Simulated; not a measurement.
# The substitutional impurity Mg_Zn in ZnO (P6_3mc) at charge 0, part 2 of 2

One charge state (0) of a substitutional impurity in ZnO (P6_3mc), run in a cell of 72 host atoms with 1 Zn taken out and 1 Mg put in.

Plane-wave PAW DFT, PBE; relaxation and single points of a defect supercell.

So far: The structure; Geometry, PBE.

**3. Levels and charges at this geometry**

Level of this step: plane-wave PAW DFT, PBE; single point of a neutral defect supercell on the structure relaxed with PBE; PAW set soft_1.

The relaxed structure is kept and the sampling changed to a 2×2×2 shifted mesh. This run also reports how far each state near the gap is spread, and the spin density at the nuclei.

The sampling is now a 2×2×2 shifted mesh.

The input, q0_M2.point/input.yaml:

```yaml
crystal:
  checkpoint: "../q0_M2.relax_smeared.run"
  host: checkpoint
basis:
  ecutwfc: 420
  xc_grid: 2
hamiltonian:
  xc: pbe
  pseudopotentials: { kind: paw, paw: { folder: soft_1 } }
kpoints:
  mp_grid: { grid: [2, 2, 2], shift: [0.5, 0.5, 0.5] }
magnetization:
  spin_polarized: true
  initial_magnetization: 2
  spin_locking: { lock_magnetization: hard }
scf:
  occupations: { method: fermi_dirac, width: 0.01 }
  max_iter: 80
output:
  forces: true
  eigenvalues: true
  charged_corrections:
    epsilon: [5.21, 5.21, 5.27]
    static_epsilon: [10.46, 10.46, 11.47]
    defect_position: [0.444444, 0.555556, 0.000729]
  eigenstates: { localisation: true }
  populations: true
  efg: {}
  band_densities: [{ bands: [v1, v1] }, { bands: [c1, c1] }]
  write_density: true
  write_potential: true
  volumetric_format: npy
checkpoint:
  read: "../q0_M2.relax_smeared.run"
  write: "../q0_M2.point.run"
  compress: false
  write_wavefunctions: false
  write_every: 100000
```

Launch:

```console
> dft run input.yaml --threads 4 --pin off --max-ram 7536MiB --backend cpu --events-out ev --progress --plain --runs-dir out
```

Numbers of over 12 decimals in the logs are rounded to 6 here.

The program printed:

```text
[...]
crystal.checkpoint: the structure is that of <dir>, a `relax` run, at its step 4: its result, under pbe at a charge of 0 e; 72 atoms read, 0 with a starting moment; crystal.structure_sha256 for this input is
[...]
Crystal: 72 atoms, lattice volume = 887.815 Å³
Basis set: ecut = 420 eV, 17399 PW (Γ), exchange–correlation on 144×144×144 points (8 copies of the dense FFT grid, shifted against one another)
Bands: 396, of which v1, the nominal top of the filled ones, is band 323 counted from 1 (322 counted from 0)
Symmetry: 1 space group operations
[...]
k-points: 4 of 8 (time reversal used)
[...]
Stability of the state it starts from, as read at its close in the collinear treatment: not read negative (Ritz values of 1 − χ₀K, real part plus size of imaginary part, from 1.0 to 2.2, by its mixing steps under no symmetry); [...]
Starting moments: Σ|m| = 2 μB on 72 of 72 sites; this step starts from the density that it was given
[...]
SCF iter   1: F=—  HF=-138531.904004 eV  |F-HF|=—  |Δ(HF+E_count)|=         —  Δρ=1.63e-3 (↑1.03e-3 ↓1.63e-3)  dr2=5.46e-2  dr2_m=2.79e-3  M=2.000 μB ∫|m|=2.000 μB  β_m=0.30  ethr=9.38e-6  ⟨swp⟩=5.0  Hψ=20460  notcnv=0
[...]
spin=Collinear: Resta preconditioning applied to the charge; magnetization (m = ρ↑ − ρ↓) channel mixes plain (no charge-response kernel on spin).
SCF iter   2: F=—  HF=-138531.894359 eV  |F-HF|=—  |Δ(HF+E_count)|=   9.65e-3  Δρ=8.63e-4 (↑5.31e-4 ↓8.63e-4)  dr2=1.25e-2  dr2_m=1.68e-3  M=2.000 μB ∫|m|=2.000 μB  β_m=0.43  ethr=8.44e-6  ⟨swp⟩=3.0  Hψ=4042  notcnv=0
[...]
SCF iter  10: F=-138531.893979 eV  HF=-138531.893979 eV  |F-HF|=2.91e-9  |Δ(HF+E_count)|=   1.15e-8  Δρ=6.80e-7 (↑6.80e-7 ↓6.35e-7)  dr2=1.13e-8  dr2_m=4.61e-10  M=2.000 μB ∫|m|=2.000 μB  ethr=1.55e-11  ⟨swp⟩=7.0  Hψ=18243  notcnv=0
SCF 1 converged in 10 iterations: F = -138531.893979 eV  dr2 = 1.13e-8
[...]
SCF converged after 10 iterations
[...]
Magnetization: 2.0000 μB (324.0000 up, 322.0000 down)
Absolute magnetization: 2.0012 μB (∫|ρ↑−ρ↓|, with the PAW one-centre terms)
[...]
Per-site moments (μB) at R_I (Å): [(0.010248, 0.824620), (0.00813387, 0.823813), (0.031108, 0.824620), [... 69 left out ...]
Free energy (F): -138531.893979 eV
[...]
Internal energy: -138531.890324 eV  (E = F + TS)
E sigma→0 (E₀):  -138531.892151 eV
Entropy (-TS):   -0.003654 eV (-0.051 meV/atom)
Fermi energy:    7.587613 (↑ 9.102778, ↓ 6.432272) eV
[...]
--- Forces (eV/Å), atoms counted from 1 ---
  atom   1  Zn    -0.00017387    -0.00632852    -0.00770835
  atom   2  Zn     0.00108131    -0.00469300    -0.00785615
  [... 6 atoms left out ...]
  atom   9  Zn     0.00644961    -0.00211236    -0.01294046
  [... 3 atoms left out ...]
  atom  13  Zn    -0.00252233    -0.00130696    -0.01325542
  [... 2 atoms left out ...]
  atom  16  O     -0.00732838    -0.00715889    -0.01069297
  [... 16 atoms left out ...]
  atom  33  Zn     0.00139849     0.00035497    -0.00900426
  atom  34  Mg    -0.00382305     0.00022988     0.02250152
  atom  35  O     -0.00407510     0.00221296     0.02135565
  [... 4 atoms left out ...]
  atom  40  O      0.01257659    -0.00824931    -0.01028994
  atom  41  Zn     0.00697944    -0.00611144    -0.01214491
  [... 3 atoms left out ...]
  atom  45  Zn     0.00119344     0.00233055    -0.01539142
  [... 2 atoms left out ...]
  atom  48  O     -0.00122082     0.00771282    -0.00995120
  [... 24 atoms left out ...]
  max |Σ_I F_I| component: 1.55e-4 eV/Å
--- PAW observables at the nuclei: V_zz in 10²¹ V/m², potentials from the cell's mean, atoms counted from 1 ---
  [... 16 lines on atoms farther from the defect left out ...]
  atom   9  Zn V_zz =    -0.334413   η = 0.4257   by run symmetry: allowed
            electrostatic potential = -3944.272870 V   contact ρ = 170020.352319 e/Å³   contact ρ_s (e/Å³): all electrons +0.543895, valence +0.561623
  [... 6 lines on atoms farther from the defect left out ...]
  atom  13  Zn V_zz =    +0.258728   η = 0.3565   by run symmetry: allowed
[...]
atom  16  O  V_zz =    -3.484010   η = 0.0580   by run symmetry: allowed
[...]
atom  33  Zn V_zz =    -0.451409   η = 0.2444   by run symmetry: allowed
[...]
atom  34  Mg V_zz =    +0.236717   η = 0.0393   by run symmetry: allowed
[...]
atom  35  O  V_zz =    -3.499539   η = 0.0243   by run symmetry: allowed
[...]
atom  40  O  V_zz =    -3.511456   η = 0.0799   by run symmetry: allowed
[...]
atom  41  Zn V_zz =    -0.326124   η = 0.5247   by run symmetry: allowed
[...]
atom  45  Zn V_zz =    +0.256275   η = 0.3551   by run symmetry: allowed
[...]
atom  48  O  V_zz =    -3.485992   η = 0.0605   by run symmetry: allowed
[...]
--- Band table (eV; the first three rows and the last of 8) ---
[...]
[... further k-points left out ...]
--- Löwdin populations: 72 sites ---
  site symbol       q [e]    m [muB]
     0     Zn     10.5709     0.0205
     1     Zn     10.5725     0.0180
  [... 6 atoms left out ...]
     8     Zn     10.5718     0.0183
  [... 3 atoms left out ...]
    12     Zn     10.5726     0.0184
  [... 2 atoms left out ...]
    15      O      7.2991     0.0247
  [... 16 atoms left out ...]
    32     Zn     10.5717     0.0183
    33     Mg      8.4564     0.0128
    34      O      7.2964     0.0283
  [... 4 atoms left out ...]
    39      O      7.2983     0.0267
    40     Zn     10.5718     0.0183
  [... 3 atoms left out ...]
    44     Zn     10.5726     0.0184
  [... 2 atoms left out ...]
    47      O      7.2992     0.0247
  [... 24 atoms left out ...]
  spilling = 0.009252 (of n_electrons = 646.000000)
--- Band densities, each state counted as filled ---
  window                                       electrons  max residual (eV)  cut levels
  bands: [v1, v1]                    1.000000 + 1.000000             1.2e-5           0
  bands: [c1, c1]                    1.000000 + 1.000000             2.1e-4           0
```

Run time: 6.3 min. Hardware: 4 threads of Arm Neoverse V1, shared host; peak memory 4.5 GiB.

Under PBE at a 2×2×2 shifted mesh the largest force component on this structure is 0.02 eV/Å.

States next to the filling edge at the first k-point, on the run's own zero (eigenstates.tsv). The participation number counts the atoms that a state is spread over, of 72; bands count from 0.

```
spin  band  energy (eV)  occupation  participation  largest share on  share
down   317        6.179        1.00           44.6               O39   0.05
down   318        6.202        1.00           46.4               O32   0.04
down   319        6.219        1.00           58.5               O63   0.03
down   320        6.229        1.00           52.6               O36   0.04
down   321        6.354        1.00           59.3               O56   0.02
down   322        6.412        0.88           60.2               O68   0.02
down   323        8.796        0.00           70.5               O55   0.02
down   324        9.605        0.00           59.9               O20   0.02
down   325        9.645        0.00           59.6              Zn38   0.03
down   326        9.899        0.00           69.6                O7   0.02
down   327       10.479        0.00           56.9               O32   0.03
  up   318        6.159        1.00           47.6               O32   0.04
  up   319        6.176        1.00           58.2               O19   0.03
  up   320        6.184        1.00           52.6               O36   0.04
  up   321        6.312        1.00           59.6               O56   0.02
  up   322        6.372        1.00           60.5               O55   0.02
  up   323        8.743        1.00           70.6               O52   0.02
  up   324        9.553        0.00           59.9               O20   0.02
  up   325        9.595        0.00           59.6              Zn38   0.03
  up   326        9.848        0.00           69.6                O7   0.02
  up   327       10.428        0.00           56.9               O32   0.03
  up   328       10.472        0.00           57.5                O3   0.03
```

Löwdin populations of the atoms near the centre, and their excess over far atoms of the same element, which can also hold differences between inequivalent host sites (the log counts sites from 0):

```csv
atom,distance from the centre (Å),electrons,excess
Mg34,0.02,8.456,-
O35,1.98,7.296,0.035
O16,1.99,7.299,0.037
O48,1.99,7.299,0.037
O40,1.99,7.298,0.037
Zn9,3.25,10.572,0.001
Zn41,3.25,10.572,0.001
Zn33,3.25,10.572,0.001
```

The atoms' spheres hold 1.44 of the 2 μB, none over 0.04 μB.

Contact couplings A = (2/3) μ0 ge μB gN μN ρs / (2S h), for each element's most abundant magnetic isotope:

| atom | isotope | distance from the centre (Å) | contact spin density (e/Å³) | A (MHz) |
| --- | --- | --- | --- | --- |
| O52 | 17O | 6.83 | 0.418 | -18.8 |
| O55 | 17O | 6.56 | 0.416 | -18.7 |
| O68 | 17O | 6.00 | 0.415 | -18.6 |
| O4 | 17O | 6.00 | 0.415 | -18.6 |
| O23 | 17O | 6.56 | 0.414 | -18.6 |
| O28 | 17O | 6.83 | 0.414 | -18.6 |
| O60 | 17O | 6.83 | 0.414 | -18.6 |
| O20 | 17O | 5.99 | 0.411 | -18.5 |
| O51 | 17O | 6.02 | 0.411 | -18.5 |
| O19 | 17O | 6.02 | 0.410 | -18.4 |

Spin density in the ac plane at fractional y = 0.556, through the centre, with atoms of Zn and O and Mg within 0.45 Å of it.

Values in units of 1e-2 e/Å³, 13 rows by 16 columns, each cell a mean:
```
0.0 0.4 0.3 0.1 0.1 0.1 0.0 0.0 0.0 0.1 0.1 0.1 0.6 0.2 0.1 0.1
0.1 0.1 0.1 0.1 0.1 0.1 0.1 0.1 0.1 0.1 0.1 0.1 0.1 0.1 0.1 0.1
0.1 0.1 0.1 0.1 0.2 0.1 0.1 0.1 0.1 0.1 0.1 0.1 0.1 0.1 0.1 0.2
0.2 2.1 1.8 0.1 0.1 0.1 1.2 2.7 0.3 0.1 0.1 0.5 2.7 1.0 0.1 0.1
0.1 1.4 1.3 0.1 0.1 0.1 0.8 1.7 0.2 0.1 0.1 0.4 1.8 0.7 0.1 0.1
0.1 0.2 0.2 0.1 0.1 0.1 0.1 0.2 0.1 0.1 0.1 0.1 0.2 0.1 0.1 0.1
0.1 1.3 1.1 0.1 0.1 0.1 0.5 1.7 0.1 0.1 0.1 0.2 1.8 0.5 0.1 0.1
0.1 0.1 0.1 0.1 0.1 0.1 0.1 0.2 0.1 0.1 0.1 0.1 0.2 0.1 0.1 0.1
0.1 0.1 0.1 0.1 0.1 0.1 0.1 0.1 0.1 0.1 0.1 0.1 0.1 0.1 0.1 0.1
0.1 0.5 0.5 0.1 0.2 0.1 0.2 0.5 0.1 0.1 0.1 0.2 0.7 0.3 0.1 0.2
0.2 3.0 2.6 0.2 0.1 0.1 1.3 2.7 0.4 0.1 0.1 0.7 3.8 1.4 0.1 0.1
0.1 0.2 0.2 0.1 0.1 0.1 0.1 0.2 0.1 0.1 0.1 0.1 0.2 0.1 0.1 0.1
0.1 0.8 0.7 0.1 0.1 0.1 0.0 0.0 0.0 0.1 0.1 0.2 1.1 0.4 0.1 0.1
```
Columns run along a (9.8 Å), rows up along c (10.6 Å). Atoms in or near the plane, at fractional coordinates: Zn at (0.11, 0.00), O at (0.11, 0.19), Zn at (0.11, 0.50), O at (0.11, 0.69), Mg at (0.44, 0.00), O at (0.44, 0.19), Zn at (0.44, 0.50), O at (0.44, 0.69), Zn at (0.78, 0.00), O at (0.78, 0.19), Zn at (0.78, 0.50), O at (0.78, 0.69).

Electrostatic potential energy in the ac plane at fractional y = 0.556, through the centre, with atoms of Zn and O and Mg within 0.45 Å of it. With pseudopotentials it is smooth inside the atoms' cores, unlike the true potential.

Ten even steps from '0' (-53 eV) to '9' (11 eV), each cell a mean:
```
8510169999720058999830037999
9865689999976689999975579999
9999999999999999999999999999
9999999999999999999999999999
9999999999999999999999999999
9998999889998899888998899888
9843589889853379989963369988
9732489999842379999952259999
9965799999976699999986689999
9988899999988899999998899999
9632479999742369999853258999
8400059999510038999720027999
8510169999620148999830037999
9865689999975689999975579999
9999999999999999999999999999
9999999999999999999999999999
9999999999999999999999999999
9988999889998899888998899888
9843589889953479889963369988
9732489999842369999952259999
9975799999975699999986689999
9988899999998899999998899999
9732479999853479999853258999
8400059999710048999720017999
```
Columns run along a (9.8 Å; values clipped at the 3rd and 97th percentile), rows up along c (10.6 Å). Atoms in or near the plane, at fractional coordinates: Zn at (0.11, 0.00), O at (0.11, 0.19), Zn at (0.11, 0.50), O at (0.11, 0.69), Mg at (0.44, 0.00), O at (0.44, 0.19), Zn at (0.44, 0.50), O at (0.44, 0.69), Zn at (0.78, 0.00), O at (0.78, 0.19), Zn at (0.78, 0.50), O at (0.78, 0.69).

Valence density in the ac plane at fractional y = 0.556, through the centre, with atoms of Zn and O and Mg within 0.45 Å of it. It is the smooth field of the valence electrons, not physical close to the nuclei.

Ten steps, logarithmic in the rise over the least value, from '0' (0 e/Å³) to '9' (29 e/Å³), each cell a mean:
```
1368621111158721111147842111
1123211111012100111112211111
0000000000000000000000000000
0000000000000000000000000000
0000000000000000000000000000
1123211111123311111122321111
1356521111246531111245642111
1366531001256631000246642000
0244310000134420000124431000
0122110000012210000012210000
0245410000135520000135531000
1389731001279841000159952000
1378621111258731111147842111
1123211111123211111112311111
0000000000000000000000000000
0000000000000000000000000000
0000000000000000000000000000
1123211111122211111122321111
1356521111246531111245642111
1366531001256641000246642000
0244310000134421000124431000
0122110000012110000012210000
0245410000035410000125531000
1389731000169830000159952000
```
Columns run along a (9.8 Å), rows up along c (10.6 Å). Atoms in or near the plane, at fractional coordinates: Zn at (0.11, 0.00), O at (0.11, 0.19), Zn at (0.11, 0.50), O at (0.11, 0.69), Mg at (0.44, 0.00), O at (0.44, 0.19), Zn at (0.44, 0.50), O at (0.44, 0.69), Zn at (0.78, 0.00), O at (0.78, 0.19), Zn at (0.78, 0.50), O at (0.78, 0.69).

From the caveats of place-levels on the PBE run of this state at a 2×2×2 shifted mesh, each cut to its opening words:

- charge 0 (2 μB): its moments are held at its close (magnetization.spin_locking), by a field of 1.155 eV a Bohr magneton, and its energy and levels are of the state that this [...]

**4. What came out**

| Item | Value |
| --- | --- |
| charge | 0 |
| total moment | 2.00 μB, locked in the input |
| energy over the lowest state of this charge, uncorrected | 1.99 eV |
| energy gained in the first finished relaxation of this state as set up | 0.32 eV, from the randomly displaced start |
| largest displacement from the ideal sites | 0.02 Å |
| neighbours of Mg34 | O 1.98, O 1.98, O 1.99, O 1.99, Zn 3.24, Zn 3.24, Zn 3.24, O 3.26, Zn 3.26, Zn 3.26, Zn 3.26, Zn 3.28, Zn 3.28, Zn 3.28 Å |
| move of Mg34 off its site | 0.01 Å |
| states at the filling edge | filled in part |

In words: At charge 0 the cell relaxes by 0.32 eV from its start (a figure that depends in part on that start) in its first finished relaxation; after the last one (PBE) atoms stand up to 0.02 Å from the ideal sites. place-levels (PBE) holds charge 0 at 0 μB (lowest) and 2 μB (1.99 eV over the lowest). Another run of this charge, with another spin or start, lies 1.99 eV lower under PBE at a 2×2×2 shifted mesh, so this is not the ground state. The energy fell by 0.322 eV from the randomly displaced start; against the sites as typed, O35 ends farthest off, by 0.02 Å, once the mean shift is taken out. Under PBE at a 2×2×2 shifted mesh, some levels at the filling edge are filled in part, under a smearing of 0.01 eV. Under PBE the spin or a carrier reads as spread out; as far as it is, those hyperfine couplings shrink as the cell grows and aren't those of a centre alone. What this leaves open: PBE makes the gap too small and tends to spread out bound carriers.

[Logs are printed without paths, hosts, clocks, repeated set-up lines and the standing remarks that a program may print on its own settings, such as how far it seeks lower states.]

[Hosts, paths, dates, database ids (printed as entryN), source tags and the programs' standing remarks are cut or masked in the printed files.]

[A defect's name tells the site on which it was built; relaxed atoms can leave that site.]

[For some hosts the program warned that the k-mesh of the response run may be too coarse for force constants and the static dielectric constant; such warnings are not shown here.]
